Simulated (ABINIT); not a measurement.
# Quasiparticle gap of SnS2 (Berndtite-2T) in ABINIT, part 2 of 2

How does a plane-wave GW calculation on SnS2 (Berndtite-2T) run from the first input to the gap?

ABINIT 10.8.3; PBE and many-body steps on it, plane waves. Known limits of the many-body steps: not at the basis limit; screening head approximate; coarse k mesh.

So far. Step 2 (Ground state): The gap is indirect, with the least direct gap 0.49 eV higher. Step 3 (Empty states on the mesh, 3×3×2 mesh, 242 bands): On this mesh the gap is 1.900 eV. The earlier step found 1.459 eV, so this mesh misses an edge.

The database entry behind the starting cell differs from later determinations by our own check (c about 0.5 % short), so it need not match the best structure at ambient conditions.

## Step 4: Screening, 3×3×2 mesh, 220 bands, screening to 133.3 eV

The RPA dielectric matrix is built and inverted for each q.

This step: RPA screening on PBE with spin-orbit coupling, plane waves, norm-conserving pseudopotentials.

Input file run.abi:

```
acell 3*1.0 Angstrom
rprim 
  3.639000000016 -0.000000000004 0.000000000000
  -1.819500000005 3.151466444388 0.000000000000
  0.000000000000 0.000000000000 5.868000000000
ntypat 2
znucl 50 16
natom 3
typat 1 2 2
xred 
  0.000000000000 0.000000000000 0.000000000000
  0.333333333333 0.666666666667 0.250000000000
  0.666666666667 0.333333333333 0.750000000000
pp_dirpath "pseudos"
pseudos "Sn.upf, S.upf"
ecut 38
nspinor 2
ngkpt 3 3 2
nshiftk 1
shiftk 0 0 0
kptopt 1
chksymbreak 0
istwfk *1
occopt 1
irdwfk 1
optdriver 3
nband 220
ecuteps 4.9
inclvkb 0
awtr 1
symchi 1
indata_prefix "in"
outdata_prefix "out"
tmpdata_prefix "tmp"
```

Run with:

```
$ OMP_NUM_THREADS=1 mpirun -n 4 abinit run.abi > log
```

Numbers of over 12 decimals in the logs are rounded to 6 here.

The program printed:

```text
.Version 10.8.3 of ABINIT. v10.8.2 released Aug 2026.

 Symmetries : space group P-3 m 1 (#164); Bravais hP (primitive hexag.)
[... echo of the input left out ...]
== DATASET  1 ==================================================================
-   mpi_nproc: 4, omp_nthreads: 1 (-1 if OMP is not activated)

--- !DatasetInfo
iteration_state: {dtset: 1, }
dimensions: {natom: 3, nkpt: 6, mband: 220, nsppol: 1, nspinor: 2, nspden: 1, mpw: 5155, }
cutoff_energies: {ecut:  38.0, pawecutdg:  -1.0, }
electrons: {nelect:   3.40000000E+01, charge:   0.00000000E+00, occopt:   1.00000000E+00, tsmear:   1.00000000E-02, }

 SCREENING: Calculation of the susceptibility and dielectric matrices

 Based on a program developped by R.W. Godby, V. Olevano, G. Onida, and L. Reining.
 Incorporated in ABINIT by V. Olevano, G.-M. Rignanese, and M. Torrent.
.Using double precision arithmetic ; gwpc =  8

[... cell and pseudopotentials left out ...]
--------------------------------------------------------------------------------

 ==== K-mesh for the wavefunctions ====
 Number of points in the irreducible wedge :     6
[... list of points left out ...]
 Together with 12 symmetry operations and time-reversal symmetry
 yields    18 points in the full Brillouin Zone.

 ==== Q-mesh for the screening function ====
 Number of points in the irreducible wedge :     6
[... list of points left out ...]
 Together with 12 symmetry operations and time-reversal symmetry
 yields    18 points in the full Brillouin Zone.

 setmesh: FFT mesh size selected  =    24x   24x   45
          total number of points  =        25920

 vcoul_init : cutoff-mode = AUXILIARY_FUNCTION
 q-points for optical limit:   1
     1)      0.000010    0.000020    0.000030

- screening: taking advantage of time-reversal symmetry
- Maximum band index for partially occupied states nbvw = 34
- Remaining bands to be divided among processors   nbcw = 186
- Number of bands treated by each node ~46

 Number of electrons calculated from density =   34.0000; Expected =   34.0000
 average of density, n =  0.074868
 r_s =    1.4719
 omega_plasma =   26.3939 [eV]

 calculating chi0 at frequencies [eV] :
  1    0.000000E+00    0.000000E+00
  2    0.000000E+00    2.639395E+01

--------------------------------------------------------------------------------
  q-point number  1        q = ( 0.000000, 0.000000, 0.000000) [r.l.u.]
--------------------------------------------------------------------------------
[... chi0 elements left out ...]
 For q-point:  0.000010 0.000020 0.000030
  dielectric constant =  12.2887
  dielectric constant without local fields =  14.4465

  Average fulfillment of the sum rule on Im[epsilon] for q-point    1 :     59.78  [%]
[... wings left out ...]
  q-point number  2        q = ( 0.333333, 0.000000, 0.000000) [r.l.u.]
--------------------------------------------------------------------------------
[... chi0 elements left out ...]
  Average fulfillment of the sum rule on Im[epsilon] for q-point    2 :     64.62  [%]

 [... 4 further q-points ...]
```

Elapsed: 1.9 min, on 4 MPI ranks of Arm Neoverse V2, shared host; peak memory 2.1 GiB; 7.6 min of CPU time.

This step gave:

```yaml
eps_infinity_with_local_fields_on_this_mesh_along_the_program_s_q_direction: 12.29
the_same_without_local_fields: 14.45
plasma_frequency: 26.39 eV
plane_waves_in_the_screening_matrix: 245
```

Local fields lower ε∞ by 15 %. On a Γ-centred mesh this coarse the value itself is usually too large, while a short band sum pulls it down.

## Step 5: Self-energy, 3×3×2 mesh, 220 bands, screening to 133.3 eV

The self-energy is evaluated for the states that the input lists, and the levels follow from it, in one-shot runs by the linearised quasiparticle equation.

This step: G0W0 on PBE with spin-orbit coupling, plane waves, norm-conserving pseudopotentials.

run.abi, as its differences from that of step 4:

```diff
@@ -25,8 +25,19 @@
 irdwfk 1
-optdriver 3
+optdriver 4
 nband 220
+gwcalctyp 0
+ecutsigx 38
+symsigma 0
+nkptgw 3
+kptgw 
+  0.0000000000 0.0000000000 0.0000000000
+  0.3333333333 0.0000000000 0.5000000000
+  0.0000000000 0.0000000000 0.5000000000
+bdgw 
+  31 38
+  31 38
+  31 38
 ecuteps 4.9
-inclvkb 0
-awtr 1
-symchi 1
+irdscr 1
+ppmodel 1
 indata_prefix "in"
```

The program printed:

```text
.Version 10.8.3 of ABINIT. v10.8.2 released Aug 2026.

 Symmetries : space group P-3 m 1 (#164); Bravais hP (primitive hexag.)
[... echo of the input left out ...]
== DATASET  1 ==================================================================
-   mpi_nproc: 4, omp_nthreads: 1 (-1 if OMP is not activated)

--- !DatasetInfo
iteration_state: {dtset: 1, }
dimensions: {natom: 3, nkpt: 6, mband: 220, nsppol: 1, nspinor: 2, nspden: 1, mpw: 5155, }
cutoff_energies: {ecut:  38.0, pawecutdg:  -1.0, }
electrons: {nelect:   3.40000000E+01, charge:   0.00000000E+00, occopt:   1.00000000E+00, tsmear:   1.00000000E-02, }

 SIGMA: Calculation of the GW corrections

 Based on a program developped by R.W. Godby, V. Olevano, G. Onida, and L. Reining.
 Incorporated in ABINIT by V. Olevano, G.-M. Rignanese, and M. Torrent.
.Using double precision arithmetic ; gwpc =  8

[... cell and pseudopotentials left out ...]
--------------------------------------------------------------------------------

 ==== K-mesh for the wavefunctions ====
 Number of points in the irreducible wedge :     6
[... list of points left out ...]
 Together with 12 symmetry operations and time-reversal symmetry
 yields    18 points in the full Brillouin Zone.

 ==== Q-mesh for screening function ====
 Number of points in the irreducible wedge :     6
[... list of points left out ...]
 Together with 12 symmetry operations and time-reversal symmetry
 yields    18 points in the full Brillouin Zone.

 vcoul_init : cutoff-mode = AUXILIARY_FUNCTION
 q-points for optical limit:   1
     1)      0.000010    0.000020    0.000030
 setmesh: FFT mesh size selected  =    36x   36x   64
          total number of points  =        82944

 Number of electrons calculated from density =   34.0000; Expected =   34.0000
 average of density, n =  0.074868
 r_s =    1.4719
 omega_plasma =   26.3939 [eV]

 === KS Band Gaps ===
  >>>> For spin  1
   Minimum direct gap =   1.9662 [eV], located at k-point      :   0.0000  0.0000  0.0000
   Fundamental gap    =   1.9003 [eV], Top of valence bands at :   0.0000  0.0000  0.0000
                                       Bottom of conduction at :   0.3333  0.0000  0.5000
 SIGMA fundamental parameters:
 PLASMON POLE MODEL  1
 number of plane-waves for SigmaX                 5155
 number of plane-waves for SigmaC and W            245
 number of plane-waves for wavefunctions          5155
 number of bands                                   220
 number of independent spin polarizations            1
 number of spinorial components                      2
 number of k-points in IBZ                           6
 number of q-points in IBZ                           6
 number of symmetry operations                      12
 number of k-points in BZ                           18
 number of q-points in BZ                           18
 number of frequencies for dSigma/dE                 9
 frequency step for dSigma/dE [eV]                0.25
 number of omega for Sigma on real axis              0
 max omega for Sigma on real axis  [eV]           0.00
 zcut for avoiding poles [eV]                     0.10

 EPSILON^-1 parameters (SCR file):
 dimension of the eps^-1 matrix on file            245
 dimension of the eps^-1 matrix used               245
 number of plane-waves for wavefunctions          5155
 number of bands                                   220
 number of q-points in IBZ                           6
 number of frequencies                               2
 number of real frequencies                          1
 number of imag frequencies                          1

 matrix elements of self-energy operator (all in [eV])

 Perturbative Calculation

--- !SelfEnergy_ee
iteration_state: {dtset: 1, }
kpoint     : [   0.000,    0.000,    0.000, ]
spin       : 1
KS_gap     :    1.966
QP_gap     :    2.860
Delta_QP_KS:    0.894
data: !SigmaeeData |
     Band     E0 <VxcDFT>   SigX SigC(E0)      Z dSigC/dE  Sig(E)    E-E0       E
       31   4.503 -13.669 -16.304   2.224   0.774  -0.291 -13.987  -0.318   4.185
       32   4.503 -13.669 -16.304   2.224   0.774  -0.291 -13.987  -0.318   4.185
       33   4.873 -13.522 -16.111   2.154   0.775  -0.290 -13.860  -0.338   4.535
       34   4.873 -13.522 -16.111   2.154   0.775  -0.290 -13.860  -0.338   4.535
       35   6.839 -13.102  -8.854  -3.554   0.801  -0.248 -12.546   0.556   7.395
       36   6.839 -13.102  -8.854  -3.554   0.801  -0.248 -12.546   0.556   7.395
       37   8.487 -11.010  -6.312  -4.133   0.812  -0.231 -10.551   0.459   8.946
       38   8.487 -11.010  -6.312  -4.133   0.812  -0.231 -10.551   0.459   8.946

--- !SelfEnergy_ee
iteration_state: {dtset: 1, }
kpoint     : [   0.333,    0.000,    0.500, ]
spin       : 1
KS_gap     :    2.447
QP_gap     :    3.332
Delta_QP_KS:    0.885
data: !SigmaeeData |
     Band     E0 <VxcDFT>   SigX SigC(E0)      Z dSigC/dE  Sig(E)    E-E0       E
       31   3.796 -12.739 -15.639   2.359   0.776  -0.289 -13.159  -0.420   3.376
       32   3.796 -12.739 -15.639   2.359   0.776  -0.289 -13.159  -0.420   3.376
[...]
--- !SelfEnergy_ee
iteration_state: {dtset: 1, }
kpoint     : [   0.000,    0.000,    0.500, ]
spin       : 1
KS_gap     :    3.354
QP_gap     :    4.327
Delta_QP_KS:    0.973
data: !SigmaeeData |
     Band     E0 <VxcDFT>   SigX SigC(E0)      Z dSigC/dE  Sig(E)    E-E0       E
[...]
34   4.643 -13.787 -16.375   2.189   0.775  -0.290 -14.097  -0.310   4.333
       35   7.997 -13.896  -9.394  -3.669   0.797  -0.255 -13.232   0.664   8.661
       36   7.997 -13.896  -9.394  -3.669   0.797  -0.255 -13.232   0.664   8.661
       37   8.555 -11.228  -6.484  -4.156   0.810  -0.234 -10.751   0.477   9.032
       38   8.555 -11.228  -6.484  -4.156   0.810  -0.234 -10.751   0.477   9.032

== END DATASET(S) ==============================================================
================================================================================

 -outvars: echo values of variables after computation  --------
           etotal      0.0000000000E+00
            nband         220
             nkpt           6
          spgroup         164
 [... the other variables as echoed above ...]

 Calculation completed.
```

Wall time 2.3 min (4 MPI ranks); peak memory 1.7 GiB.

This step gave:

| Item | Value |
| --- | --- |
| G0W0 gap on the points computed | 2.773 eV |
| starting gap on the mesh | 1.900 eV |
| k of the valence top | 0, 0, 0 |
| k of the conduction bottom | 0.3333, 0, 0.5 |
| Z at the valence top | 0.775 |
| Z at the conduction bottom | 0.799 |
| least direct G0W0 gap on the computed points | 2.860 eV |

The gap on the mesh goes from 1.90 eV to 2.77 eV, a correction of +0.87 eV. The start differs from the 1.46 eV found before because the two sample other k points.

Limits: finite bands, cutoff and mesh; screening head approximate; coarse k mesh. v1 is the top filled band, c1 the lowest empty one. The levels before and after the correction (eV, zero at the valence-band top of each column):

```
           conduction bottom  valence top
Kohn-Sham               1.90         0.00
     G0W0               2.77         0.00
```

```
                         level  energy (eV)
Kohn-Sham                 Γ v3       -0.370
Kohn-Sham              Γ v2-v1        0.000
Kohn-Sham              Γ c1-c2        1.966
Kohn-Sham                 Γ c3        3.614
Kohn-Sham     (0.333 0 0.5) v3       -1.077
Kohn-Sham  (0.333 0 0.5) v2-v1       -0.547
Kohn-Sham  (0.333 0 0.5) c1-c2        1.900
Kohn-Sham     (0.333 0 0.5) c3        4.954
     G0W0                 Γ v3       -0.350
     G0W0              Γ v2-v1        0.000
     G0W0              Γ c1-c2        2.860
     G0W0                 Γ c3        4.411
     G0W0     (0.333 0 0.5) v3       -1.159
     G0W0  (0.333 0 0.5) v2-v1       -0.560
     G0W0  (0.333 0 0.5) c1-c2        2.773
     G0W0     (0.333 0 0.5) c3        5.734
```

## Step 6: Where the time went

Times are wall times on 4 MPI ranks of Arm Neoverse V2, shared host, good to a factor of about two.

```
                    step     time  share  memory (GiB)
            ground state  2.4 min   23 %          0.51
empty states on the mesh  3.7 min   36 %          0.53
               screening  1.9 min   18 %           2.1
             self-energy  2.3 min   22 %           1.7
```

## Step 7: What came out

- PBE gap: 1.46 eV, indirect
- G0W0 gap on the mesh: 2.77 eV
- G0W0 gap over the zone (rigid shift): 2.33 eV
- GW settings: 3×3×2 mesh, 220 bands, screening to 133.3 eV, Godby-Needs plasmon pole
- known limits: not at the basis limit; screening head approximate; coarse k mesh

In words: G0W0 moves the gap on the mesh from 1.90 eV to 2.77 eV (+0.87 eV), with Z of 0.78 and 0.80 at the edges. The mesh misses the band edges by 0.44 eV in all; a rigid shift gives 2.33 eV for the zone. Local fields lower the RPA ε∞ on this mesh from 14.45 to 12.29; a Γ-centred mesh this coarse tends to raise both, most where the direct gap is narrow, while a short band sum lowers them. Only 3 of the mesh's irreducible points were corrected, so a valley elsewhere could overtake. The dearest step here is «empty states on the mesh». Bands and cutoff are finite, so the gap is not at the basis limit. The miss can reach some tenths of an eV and take either sign; the mesh is an error of its own. In the G0W0 run levels were corrected at 3 k points alone, so a gap called «on the mesh» is the least over those, and an edge elsewhere would be missed. A denser mesh or path gives a starting gap of 1.46 eV: the GW mesh misses a band edge, so its gaps are not the fundamental one. The 3×3×2 mesh is coarse for this cell, which bears on the long-range parts of exchange and screening. The long-wavelength limit of the screening leaves out the non-local commutator, which shifts ε∞.

[Paths, hosts, dates, memory and timing lines, banners, echoed tables and standing remarks are left out of the program output.]

[Logs are printed without paths, hosts, clocks, repeated set-up lines and the standing remarks that a program may print on its own settings, such as how far it seeks lower states.]

[Runs of the session that timed out or met a known fault of the program may be left out.]

[Hosts, paths, dates, database ids (printed as entryN), source tags and the programs' standing remarks are cut or masked in the printed files.]

[G0W0 gaps are taken among the corrected bands and points alone; a level outside them can change the order at an edge.]

[Where the unnamed code stands beside ABINIT at settings called matched, ABINIT's density can come from a denser mesh and the files from another edition; pairs whose starting gaps differed by over 0.03 eV were left out, so agreement reads better than it is.]
